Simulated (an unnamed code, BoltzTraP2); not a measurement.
**TlBr: band edges, effective masses and transport**

Aim: where do the bands of TlBr have their extrema, how heavy are electrons and holes, and what Seebeck coefficient follows?

Main program and level: unnamed code; DFT LDA, scalar-relativistic, plane waves, PAW.

**1. Set-up**

It takes space group Cmcm (No. 63, orthorhombic). The conventional cell has a = 4.420 Å, b = 12.445 Å, c = 4.972 Å, α = 90.00°, β = 90.00°, γ = 90.00°. Tl has 5 Br at 3.14 to 3.34 Å nearest. Nearest to Br lie 5 Tl at 3.14 to 3.34 Å. Farther neighbours and most contacts between anions are not listed.

**2. A first look on a coarse mesh**

A cheap first run: it tells metal from semiconductor and sets the mesh and the occupations of what follows.

input.yaml

```yaml
crystal:
  lattice:
    - [2.209754, -6.222271, 0.0]
    - [2.209754, 6.222271, 0.0]
    - [0.0, 0.0, 4.971758]
  atoms:
    - { symbol: Tl, position: [0.388934, 0.611066, 0.75] }
    - { symbol: Tl, position: [0.611066, 0.388934, 0.25] }
    - { symbol: Br, position: [0.863257, 0.136743, 0.25] }
    - { symbol: Br, position: [0.136743, 0.863257, 0.75] }
kpoints:
  mp_grid: { grid: [4, 4, 4] }
hamiltonian:
  xc: lda
scf:
  occupations: { method: gaussian, width: 0.1 }
output:
  forces: true
  stress: true
  eigenvalues: true
```

On the command line:

```bash
dft run input.yaml --threads 2 --pin off --max-ram 5120MiB --backend cpu --events-out ev --progress --plain --runs-dir out
```

Numbers of over 12 decimals in the logs are rounded to 6 here.

What it wrote:

```text
Engine: dft, x86_64-unknown-linux-gnu
Pseudopotentials: kind: paw
Pseudopotential: Tl, paw, valence charge 13, recommended cutoff 420 eV (normal), Tl.paw
Pseudopotential: Br, paw, valence charge 7, recommended cutoff 420 eV (normal), Br.paw
Functional definition: SPW92
  exchange = slater_x
  correlation = pw_c
Crystal: 4 atoms, lattice volume = 136.720 Å³
Basis set: ecut = 420 eV, 2651 PW (Γ)
Bands: 24, of which v1, the nominal top of the filled ones, is band 20 counted from 1 (19 counted from 0)
Symmetry: 8 space group operations
Space group: Cmcm (ITA 63), of the structure as read, at distance tolerance 5.2e-5 Å
k-points: 21 of 64
Non-local potential: Tl, projectors of the file, l = 0: 2, l = 1: 2, l = 2: 2, l = 3: 1
Non-local potential: Br, projectors of the file, l = 0: 2, l = 1: 2, l = 2: 2
PAW form: soft (Blöchl's): semilocal exchange-correlation on the pseudo side does not see the compensation charge
PAW frozen core: Tl, regenerated for the run's functional, and the local potential with it (the file was generated under x = pbe(κ = 0.804, μ = 0.219515), c = pbe(β = 0.066725))
PAW frozen core: Br, regenerated for the run's functional, and the local potential with it (the file was generated under x = pbe(κ = 0.804, μ = 0.219515), c = pbe(β = 0.066725))
PAW one-centre angular grid: Tl, 590 points (default); XC on 64 Gauss nodes
PAW one-centre angular grid: Br, 110 points (default); XC on 64 Gauss nodes
Initial density: superposition of atomic densities (neutral atoms: chi_scale 0, normalization atom), corrected by the library's trained network
Initial wavefunctions: pseudopotential atomic-orbital guess
Functional: x = slater, c = lda
SCF iter   1: F=—  HF=-27683.721283 eV  |F-HF|=—  |Δ(HF+E_count)|=         —  Δρ=4.31e-3  dr2=2.99e-2  ethr=1.77e-3  ⟨swp⟩=6.7  Hψ=2243  notcnv=0
preconditioner: auto → Resta (q_TF=auto, 2.223 Å⁻¹)  ε∞=4.3  [insulator: Δε(μ)=2.168 eV  Ē_g=11.122 eV  σ=0.100 eV  W_gap=1.00  n_scr=26 (ndim 8)  ℏωp=20.1 eV  f_vac=0.019  D(μ)=0.00/eV (n_scr^D=0)  ε∞_Penn≈4.3]
SCF iter   2: F=—  HF=-27683.709185 eV  |F-HF|=—  |Δ(HF+E_count)|=   1.21e-2  Δρ=2.07e-3  dr2=6.18e-3  ethr=7.49e-5  ⟨swp⟩=2.2  Hψ=1039  notcnv=0
SCF iter   3: F=—  HF=-27683.707404 eV  |F-HF|=—  |Δ(HF+E_count)|=   1.78e-3  Δρ=4.81e-4  dr2=3.42e-4  ethr=1.55e-5  ⟨swp⟩=2.4  Hψ=881  notcnv=0
SCF iter   4: F=—  HF=-27683.707357 eV  |F-HF|=—  |Δ(HF+E_count)|=   4.71e-5  Δρ=7.53e-5  dr2=7.56e-6  ethr=8.54e-7  ⟨swp⟩=2.6  Hψ=854  notcnv=0
SCF iter   5: F=—  HF=-27683.707356 eV  |F-HF|=—  |Δ(HF+E_count)|=   1.30e-6  Δρ=2.25e-5  dr2=5.53e-7  ethr=1.89e-8  ⟨swp⟩=2.7  Hψ=890  notcnv=0
SCF iter   6: F=-27683.707356 eV  HF=-27683.707356 eV  |F-HF|=8.00e-9  |Δ(HF+E_count)|=   4.81e-7  Δρ=2.92e-6  dr2=1.62e-8  ethr=2.50e-10  ⟨swp⟩=6.8  Hψ=2472  notcnv=0
SCF 1 converged in 6 iterations: F = -27683.707356 eV  dr2 = 1.62e-8
  greatest PAW one-centre occupation: 0.966 electrons in one spin orbital (limit 2), on the Tl atom at site 1 (counted from 0), in its partial waves of l = 2
SCF converged after 6 iterations
Free energy (F): -27683.707356 eV
Harris-Foulkes:  -27683.707356 eV  (|F-HF|=8.00e-9)
Internal energy: -27683.707356 eV  (E = F + TS)
E sigma→0 (E₀):  -27683.707356 eV
Fermi energy:    4.898501 eV
--- Per-component energies (eV) ---
  E_band       = -129.285826
  E_kinetic    = 928.253750
  E_local      = -2623.497401  (includes V_loc(G=0)·N_el)
  E_nonlocal   = 787.289331
  E_hartree    = 920.263462
  E_xc         = -978.840781
  E_vxc        = -493.604135  (∫ρ·V_xc dr)
  E_paw        = -24053.966415  (= ΣΔE_a)
  E_vpaw       = -568.257511  (= ΣTr[D̂ρ^β])
  E_aug_tail   = 0.000063  (compensation charges beyond the density's cutoff)
  E_ewald      = -2663.339266
  E_core_change = 0.129901  (= ΣΔE_core)
  E_smearing   = -0.000000  (= −TS)
  E_closure    = -0.000000  (closes the sum)
  Σ components = -27683.707356   (vs F -27683.707356, Δ=0.00e0)
--- Forces (eV/Å), atoms counted from 1 ---
  atom   1  Tl     0.00000000     0.09491500     0.00000000
  atom   2  Tl    -0.00000000    -0.09491500    -0.00000000
  atom   3  Br     0.00000000     0.02894419     0.00000000
  atom   4  Br    -0.00000000    -0.02894419    -0.00000000
  max |Σ_I F_I| component: 6.94e-18 eV/Å
--- Stress (GPa, compression-positive) ---
       -2.531655      -0.000000       0.000000
       -0.000000      -2.612430      -0.000000
        0.000000      -0.000000      -2.870722
  P = ⅓ Tr σ = -2.6716 GPa (-26.716 kbar)
--- Band table (eV; the first three rows and the last of 21) ---
  k-point 0: bands = [... 16 lower, 2.4553, 2.5115, 2.5579, 2.9770, 8.4735, 9.0416, 9.4255, 9.7825]
  k-point 1: bands = [... 16 lower, 2.6134, 2.6974, 3.0623, 3.0994, 7.5718, 8.5127, 8.8684, 8.9196]
  k-point 2: bands = [... 16 lower, 2.8182, 2.8182, 3.7320, 3.7320, 7.0114, 7.0114, 8.5272, 8.5272]
  k-point 20: bands = [... 16 lower, 2.8773, 2.8773, 3.7953, 3.7953, 6.0597, 6.0597, 8.9075, 8.9075]
```

It took 1.2 s on 2 threads of Intel Xeon 6975P-C (Granite Rapids), shared host; peak memory 0.44 GiB.

Reading the cycles: dr2 is the Hartree energy of the density residual (eV), the measure of convergence; HF is the Harris–Foulkes estimate of the energy, which meets the free energy F at convergence.

A gap read on the k-mesh alone can miss the band edges.

Numbers from this step:

```yaml
free_energy: -27683.7074 eV
pressure: -2.672 GPa
energy_per_atom: -6920.9268 eV
volume_per_atom: 34.18 Å³
vbm_k: -0.5, -0.5, -0.5
cbm_k: 0.25, 0.25, 0
gap_on_the_ground_state_mesh: 2.206 eV
direct_gap_on_the_ground_state_mesh: 2.264 eV
```

Force by atom:

| atom | x (eV/Å) | y (eV/Å) | z (eV/Å) | size |
| --- | --- | --- | --- | --- |
| Tl1 | 0.0000 | 0.0949 | 0.0000 | 0.0949 |
| Tl2 | 0.0000 | -0.0949 | 0.0000 | 0.0949 |
| Br3 | 0.0000 | 0.0289 | 0.0000 | 0.0289 |
| Br4 | 0.0000 | -0.0289 | 0.0000 | 0.0289 |

The cell starts stretched (-2.7 GPa), and the mesh shows a gap of 2.21 eV.

**3. Relaxation**

Band edges move by tens of meV for each per cent of volume, so cell and ions are relaxed before anything is read from the bands.

input.yaml, the sections that differ from step 2:

```yaml
kpoints:
  mp_grid: { grid: [8, 8, 6] }
scf:
  occupations: { method: gaussian, width: 0.02 }
relax:
  adjacent_minimum: "off"
  f_tol: 0.005
  max_steps: 80
  cell: { stress_tol: 0.05 }
# crystal, hamiltonian, output: as in step 2
```

What it wrote:

```text
[...]
Crystal: 4 atoms, lattice volume = 136.720 Å³
Basis set: ecut = 420 eV, 2651 PW (Γ)
Bands: 24, of which v1, the nominal top of the filled ones, is band 20 counted from 1 (19 counted from 0)
Symmetry: 8 space group operations
[...]
k-points: 84 of 384
[...]
SCF iter   1: F=—  HF=-27683.721556 eV  |F-HF|=—  |Δ(HF+E_count)|=         —  Δρ=4.30e-3  dr2=2.98e-2  ethr=1.77e-3  ⟨swp⟩=7.6  Hψ=9597  notcnv=0
[...]
SCF iter   6: F=-27683.707490 eV  HF=-27683.707490 eV  |F-HF|=4.14e-9  |Δ(HF+E_count)|=   6.26e-7  Δρ=3.58e-6  dr2=2.49e-8  ethr=2.50e-10  ⟨swp⟩=6.2  Hψ=9766  notcnv=0
SCF 1 converged in 6 iterations: F = -27683.707490 eV  dr2 = 2.49e-8
[...]
relax step   1: F+E_penalty+E_count = -27683.70748987 eV  Δ(F+E_penalty+E_count) = +0.000e0 eV  max|allowed force component| = 9.869e-2 eV/Å  Δτ_max = 0.0000 Å  P = -2.665 GPa  Ω = 136.720 Å³  (6 SCF iters, dr2 threshold 1.00e-7 eV, accepted)
Crystal: 4 atoms, lattice volume = 126.288 Å³
Basis set: ecut = 420 eV, 2459 PW (Γ)
[...]
iter 1 solved again at ethr=6.10e-5 eV; its pass at ethr=3.10e-3 eV (dr2=2.44e-2 eV) is discarded
[...]
SCF iter   6: F=-27683.834526 eV  HF=-27683.834526 eV  |F-HF|=6.69e-9  |Δ(HF+E_count)|=   2.48e-8  Δρ=5.38e-6  dr2=5.03e-8  ethr=1.00e-9  ⟨swp⟩=6.1  Hψ=9207  notcnv=0
SCF 2 converged in 6 iterations: F = -27683.834526 eV  dr2 = 5.03e-8
relax step   2: F+E_penalty+E_count = -27683.83452553 eV  Δ(F+E_penalty+E_count) = -1.270e-1 eV  max|allowed force component| = 7.682e-2 eV/Å  Δτ_max = 0.0225 Å  P = -1.021 GPa  Ω = 126.288 Å³  energy of the carried Pulay correction = +1.723e-3 eV  (6 SCF iters, dr2 threshold 4.00e-7 eV, accepted)
Crystal: 4 atoms, lattice volume = 119.272 Å³
Basis set: ecut = 420 eV, 2327 PW (Γ)
[...]
SCF iter   6: F=-27683.860678 eV  HF=-27683.860678 eV  |F-HF|=6.76e-9  |Δ(HF+E_count)|=   4.24e-8  Δρ=4.60e-6  dr2=3.90e-8  ethr=1.00e-9  ⟨swp⟩=6.0  Hψ=9308  notcnv=0
SCF 3 converged in 6 iterations: F = -27683.860678 eV  dr2 = 3.90e-8
relax step   3: F+E_penalty+E_count = -27683.86067846 eV  Δ(F+E_penalty+E_count) = -2.615e-2 eV  max|allowed force component| = 6.516e-2 eV/Å  Δτ_max = 0.0531 Å  P = +0.337 GPa  Ω = 119.272 Å³  energy of the carried Pulay correction = +2.972e-3 eV  (6 SCF iters, dr2 threshold 4.00e-7 eV, accepted)
[...]
relax step   4: F+E_penalty+E_count = -27683.86427829 eV  Δ(F+E_penalty+E_count) = -3.600e-3 eV  max|allowed force component| = 3.927e-3 eV/Å  Δτ_max = 0.0338 Å  P = +0.004 GPa  Ω = 120.023 Å³  energy of the carried Pulay correction = +2.835e-3 eV  (5 SCF iters, dr2 threshold 4.00e-7 eV, accepted)
[...]
SCF iter   6: F=-27683.861575 eV  HF=-27683.861575 eV  |F-HF|=1.46e-11  |Δ(HF+E_count)|=  2.18e-11  Δρ=3.44e-8  dr2=1.80e-12  ethr=1.00e-12  ⟨swp⟩=4.0  Hψ=6626  notcnv=0
SCF 5 converged in 6 iterations: F = -27683.861575 eV  dr2 = 1.80e-12
relax step   5: F+E_penalty+E_count = -27683.86157466 eV  Δ(F+E_penalty+E_count) = +2.704e-3 eV  max|allowed force component| = 3.886e-3 eV/Å  Δτ_max = 0.0000 Å  P = -0.002 GPa  Ω = 120.023 Å³  stress off target by 3.34e-2 GPa  SCF on the basis re-selected at this cell (its energy is not comparable with the rows above)  (6 SCF iters)
basis re-selected at this cell: Δ(F+E_penalty+E_count) = +2.704e-3 eV, ΔP = -0.006 GPa vs the last step (what re-selecting the basis moved, of the pressure what is left beyond the Pulay correction that the steps carried, after the strain that the cell walked since its last selection, with what the two solves' SCF thresholds leave and, on support functions, any second-order correction that the steps lacked; it is no measure of the basis error at this ecutwfc). The dense FFT grid was sized anew with the basis: this SCF ran on 45×45×32 points, the steps before it on 45×45×36, so part of this shift can come from that change (see relax.cell in the input reference). [rest of the remark cut]
SCF converged after 6 iterations
Free energy (F): -27683.861575 eV
[...]
Internal energy: -27683.861575 eV  (E = F + TS)
E sigma→0 (E₀):  -27683.861575 eV
Fermi energy:    6.432825 eV
[...]
--- Forces (eV/Å), atoms counted from 1 ---
  atom   1  Tl     0.00000000     0.00080662     0.00000000
  atom   2  Tl    -0.00000000    -0.00080662    -0.00000000
  atom   3  Br     0.00000000     0.00388620     0.00000000
  atom   4  Br    -0.00000000    -0.00388620    -0.00000000
  max |Σ_I F_I| component: 5.55e-17 eV/Å
--- Stress (GPa, compression-positive) ---
        0.033446      -0.000000       0.000000
       -0.000000      -0.010572      -0.000000
        0.000000      -0.000000      -0.028046
  P = ⅓ Tr σ = -0.0017 GPa (-0.017 kbar)
--- Band table (eV; the first three rows and the last of 84) ---
  k-point 0: bands = [... 16 lower, 3.6088, 3.7063, 3.7297, 4.3286, 10.2490, 10.7379, 11.0925, 11.2336]
  k-point 1: bands = [... 16 lower, 3.7071, 3.8028, 4.1022, 4.3734, 9.6559, 10.3951, 10.7260, 11.3846]
  k-point 2: bands = [... 16 lower, 3.9293, 4.0004, 4.8217, 4.9900, 8.6094, 9.6179, 10.1435, 10.6087]
  k-point 83: bands = [... 16 lower, 4.1807, 4.1807, 5.3185, 5.3185, 7.6987, 7.6987, 10.5441, 10.5441]
--- Relaxed structure (4 steps of the walk, 4 accepted, 1 SCFs on fresh bases) ---
  F+E_penalty+E_count = -27683.86157466 eV   max|allowed force component| = 3.886e-3 eV/Å   (the final SCF, on the basis selected at the relaxed cell)
  cell:  # Å, volume = 120.0226 Å³
    - [2.128294, -5.937431, 1.0017789550306482e-17]
    - [2.128294, 5.937431, 1.001778955030654e-17]
    - [2.2539171934546922e-17, 0, 4.749006]
  atoms:
    - { symbol: Tl, position: [0.394112, 0.605888, 0.750000] }
    - { symbol: Tl, position: [0.605888, 0.394112, 0.250000] }
    - { symbol: Br, position: [0.861914, 0.138086, 0.250000] }
    - { symbol: Br, position: [0.138086, 0.861914, 0.750000] }
```

It took 18 s on 2 threads; peak memory 0.59 GiB.

Step by step:

| step | energy less that of the first step (eV) | largest force component (eV/Å) | pressure (GPa) | volume (Å³) |
| --- | --- | --- | --- | --- |
| 1 | 0.0000 | 0.0987 | -2.67 | 136.72 |
| 2 | -0.1270 | 0.0768 | -1.02 | 126.29 |
| 3 | -0.1532 | 0.0652 | 0.34 | 119.27 |
| 4 | -0.1568 | 0.0039 | 0.00 | 120.02 |
| 5* | -0.1541 | 0.0039 | 0.00 | 120.02 |

Relaxation steps marked * repeat the geometry before them on a plane-wave basis chosen anew for their cell, so energy and pressure can jump there.

The run keeps the 8 symmetry operations that it works with, so distortions that break them were not tested.

| conventional cell, symmetrised | before | after | change |
| --- | --- | --- | --- |
| a (Å) | 4.420 | 4.257 | -3.7 % |
| b (Å) | 12.445 | 11.875 | -4.6 % |
| c (Å) | 4.972 | 4.749 | -4.5 % |
| volume (Å³/atom) | 34.18 | 30.01 | -12.2 % |

The atoms that moved most (Å, as changes of fractional coordinates times the final cell):

| atom | dx | dy | dz | length |
| --- | --- | --- | --- | --- |
| Tl1 | 0.000 | -0.061 | 0.000 | 0.061 |
| Tl2 | 0.000 | 0.061 | 0.000 | 0.061 |
| Br3 | 0.000 | 0.016 | 0.000 | 0.016 |
| Br4 | 0.000 | -0.016 | 0.000 | 0.016 |

The relaxed structure:

```xyz
4
Lattice="2.1283 -5.9374 0.0000 2.1283 5.9374 0.0000 0.0000 0.0000 4.7490" Properties=species:S:1:pos:R:3 pbc="T T T"
Tl    2.1283    1.2574    3.5618
Tl    2.1283   -1.2574    1.1873
Br    2.1283   -4.2977    1.1873
Br    2.1283    4.2977    3.5618
```

This step gave:

```yaml
free_energy: -27683.8616 eV
pressure: -0.001724 GPa
energy_per_atom: -6920.9654 eV
volume_per_atom: 30.01 Å³
vbm_k: -0.5, -0.5, 0.3333
cbm_k: -0.5, -0.5, 0.3333
gap_on_the_ground_state_mesh: 1.772 eV
direct_gap_on_the_ground_state_mesh: 1.772 eV
```

The relaxation ends with a largest force component of 0.0039 eV/Å and a pressure of 0.00 GPa.

**4. Relaxation**

This relaxation starts from the cell in which the run before ended, with a plane-wave basis chosen for that cell.

input.yaml, the sections that differ from step 3:

```yaml
crystal:
  lattice:
    - [2.1282940929, -5.9374314774, 0.0]
    - [2.1282940929, 5.9374314774, 0.0]
    - [0.0, 0.0, 4.7490062169]
  atoms:
    - { symbol: Tl, position: [0.3941121067, 0.6058878933, 0.75] }
    - { symbol: Tl, position: [0.6058878933, 0.3941121067, 0.25] }
    - { symbol: Br, position: [0.8619143709, 0.1380856291, 0.25] }
    - { symbol: Br, position: [0.1380856291, 0.8619143709, 0.75] }
output:
  forces: true
  stress: true
  eigenvalues: true
  write_density: true
  write_potential: true
  elf: true
  volumetric_format: npy
# kpoints, hamiltonian, scf, relax: as in step 3
```

What it wrote:

```text
[...]
Crystal: 4 atoms, lattice volume = 120.023 Å³
Basis set: ecut = 420 eV, 2331 PW (Γ)
Bands: 24, of which v1, the nominal top of the filled ones, is band 20 counted from 1 (19 counted from 0)
Symmetry: 8 space group operations
[...]
k-points: 84 of 384
[...]
cell:  # Å, volume = 120.0226 Å³
    - [2.1282940929, -5.9374314774, 0.0]
    - [2.1282940929, 5.9374314774, 0.0]
    - [0.0, 0.0, 4.7490062169]
  atoms:
    - { symbol: Tl, position: [0.394112, 0.6058878933, 0.75] }
    - { symbol: Tl, position: [0.6058878933, 0.394112, 0.25] }
    - { symbol: Br, position: [0.8619143709, 0.1380856291, 0.25] }
    - { symbol: Br, position: [0.1380856291, 0.8619143709, 0.75] }
[key lines of the parts left out:]
SCF converged after 4 iterations
Free energy (F): -27683.861575 eV
Fermi energy:    6.432826 eV
P = ⅓ Tr σ = -0.0017 GPa (-0.017 kbar)
```

The job ended after 7 s (2 threads; peak memory 0.56 GiB; 14 s of CPU time).

Little changed from the start: no atom moved by 0.005 Å and no cell edge by 0.1 %.

Numbers from this step:

* pressure: -0.001726 GPa

(Continued in part 2 of 4.)

[Launcher and loader lines and one remark on files are left out of these logs.]

[Logs are printed without paths, hosts, clocks, repeated set-up lines and the standing remarks that a program may print on its own settings, such as how far it seeks lower states.]

[Hosts, paths, dates, database ids (printed as entryN), source tags and the programs' standing remarks are cut or masked in the printed files.]
